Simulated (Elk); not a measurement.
# Does SrFeO3 carry moments in Elk?, part 2 of 2

Wanted: the moments of SrFeO3 and the energy gained by spin polarisation.

Elk 11.2.3 (patched build); PBE; all-electron APW+lo, Dirac cores, scalar-relativistic bands.

So far. Step 2 (Run 1 (ferro +)): After 21 cycles the largest moment stands at 2.77 μB.

## Step 3: Start 2: no spin polarisation

This run holds no moments, which gives a state to set the others against.

File elk.in:

```
tasks
  0

xctype
  20

epsengy
  1e-05

maxscl
  100

rgkmax
  7.0

nempty
  12

swidth
  0.003

lmaxi
  3

sppath
  './'

avec
  7.23540945153 0.00000000000 0.00000000000
  0.00000000000 7.23540945153 0.00000000000
  0.00000000000 0.00000000000 7.23540945153

atoms
  3
  'Sr.in'
  1
  0.0000000000 0.0000000000 0.0000000000   0.000000 0.000000 0.000000
  'Fe.in'
  1
  0.5000000000 0.5000000000 0.5000000000   0.000000 0.000000 0.000000
  'O.in'
  3
  0.0000000000 0.5000000000 0.5000000000   0.000000 0.000000 0.000000
  0.5000000000 0.0000000000 0.5000000000   0.000000 0.000000 0.000000
  0.5000000000 0.5000000000 0.0000000000   0.000000 0.000000 0.000000

ngridk
  6 6 6
```

On the command line:

```sh
$ OMP_NUM_THREADS=2 elk
```

Numbers of over 12 decimals in the logs are rounded to 6 here.

Output:

```text
┌─────────────────────────┐
│ Elk code version 11.2.3 │
└─────────────────────────┘

All units are atomic (Hartree, Bohr, etc.)

┌─────────────────────────────────────────────────┐
│ Ground-state run starting from atomic densities │
└─────────────────────────────────────────────────┘

Lattice vectors :
   7.235409452       0.000000000       0.000000000
   0.000000000       7.235409452       0.000000000
   0.000000000       0.000000000       7.235409452

Species : 1 (Sr)
 parameters loaded from : Sr.in
 name : strontium
 nuclear charge    :   -38.00000000
 electronic charge :    38.00000000
 atomic mass :    159721.4892
 muffin-tin radius :    2.600000000
 number of radial points in muffin-tin :   1193
 inner part over the whole radius :   0.9909106339E-02
 number on inner part of muffin-tin    :    847
 approximate nuclear radius :   0.8067967193E-04
 number of mesh points to nuclear radius :    415
 atomic positions (lattice), magnetic fields (Cartesian) :
  1 :   0.00000000  0.00000000  0.00000000    0.00000000  0.00000000  0.00000000

Species : 2 (Fe)
 parameters loaded from : Fe.in
 name : iron
 nuclear charge    :   -26.00000000
 electronic charge :    26.00000000
 atomic mass :    101799.2075
 muffin-tin radius :    2.038688415
 number of radial points in muffin-tin :    993
 inner part over the whole radius :   0.9910363824E-02
 number on inner part of muffin-tin    :    697
 approximate nuclear radius :   0.7160107270E-04
 number of mesh points to nuclear radius :    335
 atomic positions (lattice), magnetic fields (Cartesian) :
  1 :   0.50000000  0.50000000  0.50000000    0.00000000  0.00000000  0.00000000

Species : 3 (O)
 parameters loaded from : O.in
 name : oxygen
 nuclear charge    :   -8.000000000
 electronic charge :    8.000000000
 atomic mass :    29165.12205
 muffin-tin radius :    1.529016311
 number of radial points in muffin-tin :    593
 inner part over the whole radius :   0.9975473927E-02
 number on inner part of muffin-tin    :    406
 approximate nuclear radius :   0.5115538663E-04
 number of mesh points to nuclear radius :    175
 atomic positions (lattice), magnetic fields (Cartesian) :
  1 :   0.00000000  0.50000000  0.50000000    0.00000000  0.00000000  0.00000000
  2 :   0.50000000  0.00000000  0.50000000    0.00000000  0.00000000  0.00000000
  3 :   0.50000000  0.50000000  0.00000000    0.00000000  0.00000000  0.00000000

Total number of atoms per unit cell :    5
Total muffin-tin volume :    154.0357206
 ratio of muffin-tin to unit cell volume :   0.4066606083

Spin treatment :
 spin-unpolarised

Number of Bravais lattice symmetries :   48
Number of crystal symmetries         :   48
Crystal has inversion symmetry
Real symmetric eigensolver will be used

k-point grid :      6     6     6
k-point offset :    0.000000000       0.000000000       0.000000000
k-point set is reduced with full crystal symmetry group
Total number of k-points :       20

Muffin-tin radius times maximum |G+k| :    7.000000000
 using average radius
Maximum |G+k| for APW functions       :    3.793734710
Maximum (1/2)|G+k|²                   :    7.196211524
Maximum |G| for potential and density :    12.00000000
Constant for pseudocharge density :    8
 order of it for each species :   15  15  15
 order of it for pair densities of each species (exact exchange by exxq0 0: 15) :   15  12   5
Radial integration step length :    1

G-vector grid sizes :     28    28    28
Number of G-vectors :    11067

Maximum angular momentum used for
 APW functions            :    8
 outer part of muffin-tin :    6
 inner part of muffin-tin :    3

Number of empty states         :     60
Total number of valence states :     83
Total number of core states    :     44

Third-order local-orbitals added for an l without core states : T
Total number of local-orbitals :     55

Exchange-correlation functional :     20     0     0
 Perdew-Burke-Ernzerhof, Phys. Rev. Lett. 77, 3865 (1996)
 gradient requirement :    1
 generalised gradient approximation (GGA)

Smearing type :    3
 Fermi-Dirac
Smearing width :   0.3000000000E-02
Effective electronic temperature (K) :    947.3250744

Mixing type :    3
 Broyden mixing, J. Phys. A: Math. Gen. 17, L317 (1984)

Kohn-Sham potential initialised from atomic data

┌──────────────────────────────┐
│ Self-consistent loop started │
└──────────────────────────────┘

┌─────────────────┐
│ Loop number : 1 │
└─────────────────┘

Energies :
 Fermi                       :     0.164710
 sum of occupied eigenvalues :     -2727.7330669419
 electron kinetic            :      4784.7399598574
 core electron kinetic       :      4553.7211196306
 Coulomb                     :     -9277.2057310839
 Coulomb potential           :     -7275.2499836097
 nuclear-nuclear             :     -659.97597515106
 electron-nuclear            :     -9974.8755998718
 Hartree                     :      1357.6458439390
 Madelung                    :     -5639.5807392790
 xc potential                :     -237.22304318956
 exchange                    :     -182.65513505054
 correlation                 :     -3.917988
 electron entropic           :    -0.50940044185748E-02
 total energy                :     -4679.0439880857

Density of states at Fermi energy :    175.6255673
 (states/Hartree/unit cell)

Estimated indirect band gap :   0.2156418787E-02
 from k-point 10 to k-point 7
Estimated direct band gap   :   0.2262930888E-02
 at k-point 7

Charges :
 core                        :    44.00000000
 valence                     :    44.00000000
 interstitial                :    6.989434043
 muffin-tins (core leakage)
  species : 1 (Sr)
   atom 1                    :    35.92322009     (  0.2927482090E-04)
  species : 2 (Fe)
   atom 1                    :    22.91991261     ( -0.2164177264E-06)
  species : 3 (O)
   atom 1                    :    7.389144419     ( -0.9383289701E-08)
   atom 2                    :    7.389144419     ( -0.9383289701E-08)
   atom 3                    :    7.389144419     ( -0.9383289701E-08)
 total in muffin-tins        :    81.01056596
 total calculated charge     :    87.99948996
 total charge                :    88.00000000
 error                       :   0.5100400590E-03

[... earlier loops left out ...]

┌──────────────────┐
│ Loop number : 19 │
└──────────────────┘

Energies :
 Fermi                       :     0.259437
 sum of occupied eigenvalues :     -2717.2611060054
 electron kinetic            :      4790.5723418722
 core electron kinetic       :      4553.0150025665
 Coulomb                     :     -9282.3156293281
 Coulomb potential           :     -7265.1974759920
 nuclear-nuclear             :     -659.97597515106
 electron-nuclear            :     -9994.9960686452
 Hartree                     :      1372.6564144681
 Madelung                    :     -5649.7168913321
 xc potential                :     -242.63597188559
 exchange                    :     -182.82410887414
 correlation                 :     -3.942629
 electron entropic           :    -0.65748794446533E-02
 total energy                :     -4678.5165999735

Density of states at Fermi energy :    229.4685597
 (states/Hartree/unit cell)

Estimated indirect band gap :   0.2645600610E-02
 from k-point 17 to k-point 9
Estimated direct band gap   :   0.3861728991E-02
 at k-point 17

Charges :
 core                        :    44.00000000
 valence                     :    44.00000000
 interstitial                :    7.141320182
 muffin-tins (core leakage)
  species : 1 (Sr)
   atom 1                    :    36.02266450     (  0.2835306064E-04)
  species : 2 (Fe)
   atom 1                    :    24.12255414     ( -0.2164207675E-06)
  species : 3 (O)
   atom 1                    :    6.904487060     ( -0.3439110774E-08)
   atom 2                    :    6.904487060     ( -0.3439110774E-08)
   atom 3                    :    6.904487060     ( -0.3439110774E-08)
 total in muffin-tins        :    80.85867982
 total calculated charge     :    87.99969442
 total charge                :    88.00000000
 error                       :   0.3055760009E-03

┌──────────────────────────────┐
│ Self-consistent loop stopped │
└──────────────────────────────┘

Wrote STATE.OUT
```

The job ended after 22 s (2 threads of AMD EPYC 7R43, shared host; peak memory 0.12 GiB).

This step gave:

- density of states at the Fermi level: 8.433 states/eV/cell
- final state: non-magnetic (no spin polarisation)

It lies 904 meV a seeded atom over the first start.

## Step 4: The states side by side

These are free energies at a smearing of 0.0816 eV, so its entropy term is in the differences. They are divided by the number of seeded atoms, so that cells of unlike size compare.

Orders:

```
               start    final state  typed order kept  energy over the lowest (meV a seeded atom)  largest sphere moment (μB)  net moment (μB a primitive cell)  DOS at the Fermi level (states/eV a primitive cell)  mesh matched  CPU time (s)
             ferro +  ferromagnetic               yes                                           0                       2.768                             3.366                                                2.156           yes         272.9
no spin polarisation   non-magnetic                 -                                       904.3                           0                                 0                                                8.433           yes         40.86
```

## Step 5: Orbital moments

Orbital moments arise only with spin–orbit coupling, and measured moments hold them.

The run goes on from the saved lowest state, with the moments along the z axis of the cell.

elk.in, as its differences from that of step 3:

```diff
@@ -1,3 +1,4 @@
 tasks
-  0
+  1
+  15
 
@@ -5,2 +6,5 @@
   20
+
+reducebf
+  0.6
 
@@ -24,2 +28,11 @@
 
+spinpol
+  .true.
+
+spinorb
+  .true.
+
+cmagz
+  .true.
+
 sppath
@@ -39,3 +52,3 @@
   1
-  0.5000000000 0.5000000000 0.5000000000   0.000000 0.000000 0.000000
+  0.5000000000 0.5000000000 0.5000000000   0.000000 0.000000 -0.000600
   'O.in'
```

On the command line:

```sh
$ OMP_NUM_THREADS=2 elk
```

Output:

```text
Warning(chksvso): spin-orbit splittings by the second variation are low [figures from our tests cut]: local-orbitals by j (lorbdm 7 and 8, zora) mend levels alone

--- INFO.OUT ---
┌─────────────────────────┐
│ Elk code version 11.2.3 │
└─────────────────────────┘

All units are atomic (Hartree, Bohr, etc.)

┌──────────────────────────────────────────┐
│ Ground-state run resuming from STATE.OUT │
└──────────────────────────────────────────┘

Lattice vectors :
   7.235409452       0.000000000       0.000000000
   0.000000000       7.235409452       0.000000000
   0.000000000       0.000000000       7.235409452

Species : 1 (Sr)
 parameters loaded from : Sr.in
 name : strontium
 nuclear charge    :   -38.00000000
 electronic charge :    38.00000000
 atomic mass :    159721.4892
 muffin-tin radius :    2.600000000
 number of radial points in muffin-tin :   1193
 inner part over the whole radius :   0.9909106339E-02
 number on inner part of muffin-tin    :    847
 approximate nuclear radius :   0.8067967193E-04
 number of mesh points to nuclear radius :    415
 atomic positions (lattice), magnetic fields (Cartesian) :
  1 :   0.00000000  0.00000000  0.00000000    0.00000000  0.00000000  0.00000000

Species : 2 (Fe)
 parameters loaded from : Fe.in
 name : iron
 nuclear charge    :   -26.00000000
 electronic charge :    26.00000000
 atomic mass :    101799.2075
 muffin-tin radius :    2.038688415
 number of radial points in muffin-tin :    993
 inner part over the whole radius :   0.9910363824E-02
 number on inner part of muffin-tin    :    697
 approximate nuclear radius :   0.7160107270E-04
 number of mesh points to nuclear radius :    335
 atomic positions (lattice), magnetic fields (Cartesian) :
  1 :   0.50000000  0.50000000  0.50000000    0.00000000  0.00000000  0.00000000

Species : 3 (O)
 parameters loaded from : O.in
 name : oxygen
 nuclear charge    :   -8.000000000
 electronic charge :    8.000000000
 atomic mass :    29165.12205
 muffin-tin radius :    1.529016311
 number of radial points in muffin-tin :    593
 inner part over the whole radius :   0.9975473927E-02
 number on inner part of muffin-tin    :    406
 approximate nuclear radius :   0.5115538663E-04
 number of mesh points to nuclear radius :    175
 atomic positions (lattice), magnetic fields (Cartesian) :
  1 :   0.00000000  0.50000000  0.50000000    0.00000000  0.00000000  0.00000000
  2 :   0.50000000  0.00000000  0.50000000    0.00000000  0.00000000  0.00000000
  3 :   0.50000000  0.50000000  0.00000000    0.00000000  0.00000000  0.00000000

Total number of atoms per unit cell :    5
Total muffin-tin volume :    154.0357206
 ratio of muffin-tin to unit cell volume :   0.4066606083

Spin treatment :
 spin-polarised
 spin-orbit coupling
 global magnetic field (Cartesian) :    0.000000000       0.000000000       0.000000000
 collinear magnetisation in z-direction

Number of Bravais lattice symmetries :   48
Number of crystal symmetries         :    8
Crystal has inversion symmetry
Real symmetric eigensolver will be used

k-point grid :      6     6     6
k-point offset :    0.000000000       0.000000000       0.000000000
k-point set is reduced with full crystal symmetry group
Total number of k-points :       44

Muffin-tin radius times maximum |G+k| :    7.000000000
 using average radius
Maximum |G+k| for APW functions       :    3.793734710
Maximum (1/2)|G+k|²                   :    7.196211524
Maximum |G| for potential and density :    12.00000000
Constant for pseudocharge density :    8
 order of it for each species :   15  15  15
 order of it for pair densities of each species (exact exchange by exxq0 0: 15) :   15  12   5
Radial integration step length :    1

G-vector grid sizes :     28    28    28
Number of G-vectors :    11067

Maximum angular momentum used for
 APW functions            :    8
 outer part of muffin-tin :    6
 inner part of muffin-tin :    3

Number of empty states         :     60
Total number of valence states :    166
Total number of core states    :     44

Third-order local-orbitals added for an l without core states : T
Total number of local-orbitals :     55

Exchange-correlation functional :     20     0     0
 Perdew-Burke-Ernzerhof, Phys. Rev. Lett. 77, 3865 (1996)
 gradient requirement :    1
 generalised gradient approximation (GGA)

Smearing type :    3
 Fermi-Dirac
Smearing width :   0.3000000000E-02
Effective electronic temperature (K) :    947.3250744

Mixing type :    3
 Broyden mixing, J. Phys. A: Math. Gen. 17, L317 (1984)

Potential read in from STATE.OUT

┌──────────────────────────────┐
│ Self-consistent loop started │
└──────────────────────────────┘

[... earlier loops left out ...]

┌──────────────────┐
│ Loop number : 14 │
└──────────────────┘

Energies :
 Fermi                       :     0.265266
 sum of occupied eigenvalues :     -2717.4186794201
 electron kinetic            :      4790.8052001895
 core electron kinetic       :      4552.9951809542
 Coulomb                     :     -9282.4965024148
 Coulomb potential           :     -7265.4639589291
 nuclear-nuclear             :     -659.97597515106
 electron-nuclear            :     -9995.0731704672
 Hartree                     :      1372.5526432035
 Madelung                    :     -5649.7645229502
 xc potential                :     -242.58817394215
 xc effective B-field        :    -0.171747
 external B-field            :      0.000000
 exchange                    :     -182.92395996696
 correlation                 :     -3.934687
 electron entropic           :    -0.16159164722903E-02
 total energy                :     -4678.5515648732
 (external B-field energy excluded from total)

Density of states at Fermi energy :    57.98097777
 (states/Hartree/unit cell)

Estimated indirect band gap :   0.5462645524E-03
 from k-point 2 to k-point 13
Estimated direct band gap   :   0.1482146614E-02
 at k-point 13

Charges :
 core                        :    44.00000000
 valence                     :    44.00000000
 interstitial                :    7.159643346
 muffin-tins (core leakage)
  species : 1 (Sr)
   atom 1                    :    36.02639502     (  0.2838630466E-04)
  species : 2 (Fe)
   atom 1                    :    24.06128429     ( -0.2164209985E-06)
  species : 3 (O)
   atom 1                    :    6.917592661     ( -0.3050280029E-08)
   atom 2                    :    6.917592661     ( -0.3050280029E-08)
   atom 3                    :    6.917492020     ( -0.3050012687E-08)
 total in muffin-tins        :    80.84035665
 total calculated charge     :    87.99959052
 total charge                :    88.00000000
 error                       :   0.4094777317E-03

Moments :
 interstitial                :   0.1623795661
 muffin-tins
  species : 1 (Sr)
   atom 1                    :   0.1274928228E-01
  species : 2 (Fe)
   atom 1                    :    2.762313505
  species : 3 (O)
   atom 1                    :   0.1403761485
   atom 2                    :   0.1403761485
   atom 3                    :   0.1400344750
 total in muffin-tins        :    3.195849559
 total moment                :    3.358229125

┌──────────────────────────────┐
│ Self-consistent loop stopped │
└──────────────────────────────┘

Wrote STATE.OUT
```

Elapsed: 7.1 min, on 2 threads; peak memory 0.27 GiB.

Spin moment in the muffin-tin sphere by atom:

```
atom  spin moment in the muffin-tin sphere (μB)
 Sr1                                       0.01
 Fe2                                       2.76
  O3                                       0.14
  O4                                       0.14
  O5                                       0.14
```

This step gave:

* density of states at the Fermi level: 2.131 states/eV/cell
* moment between the spheres: 0.1624 μB
* magnetization: 3.358 μB
* final state: ferromagnetic

Orbital moment <L> in the sphere by atom:

```
atom  x (μB)  y (μB)  z (μB)    size
 Sr1  0.0000  0.0000  0.0002  0.0002
 Fe2  0.0000  0.0000  0.0260  0.0260
  O3  0.0000  0.0000  0.0035  0.0035
  O4  0.0000  0.0000  0.0035  0.0035
  O5  0.0000  0.0000  0.0005  0.0005
```

## Step 6: Results

```json
{
  "lower run": "with moments",
  "largest site moment": "2.77 μB",
  "energy gained by spin polarisation": "904 meV a seeded atom",
  "with spin–orbit coupling: largest spin moment and its orbital moment": "2.76 and 0.0260 μB"
}
```

What this shows: The crystal holds moments, up to 2.77 μB, and gains 904 meV a seeded atom by them. The orbital moment is almost quenched. No antiferromagnetic order was tried, so the session says nothing on how the moments order. Computed site moments are spin alone, inside the muffin-tin sphere; measured ones also hold the orbital part and what lies outside the sphere, and fluctuations can lower them. With a GGA and lmaxo under 10 this build's totals carry angular errors that reach some ten meV an atom in oxides, so smaller differences are in doubt.

Calculation against experiment:

```
        quantity  measured            PBE
moment (Fe) (μB)      2.96  2.77 (-6.5 %)
```

Measured values from arxiv:1207.0921 (2012).

How well it matches: The moment is off by -6.5 %. No cell relaxation is part of this session.

[Logs and program files are shortened in this print: banners, set-up blocks, solver, clock and traceback lines can be left out without a mark of their own.]

[Logs are printed without paths, hosts, clocks, repeated set-up lines and the standing remarks that a program may print on its own settings, such as how far it seeks lower states.]

[Hosts, paths, dates, database ids (printed as entryN), source tags and the programs' standing remarks are cut or masked in the printed files.]

[Where a cell is said to come from a database of computed structures, the database is the Materials Project.]
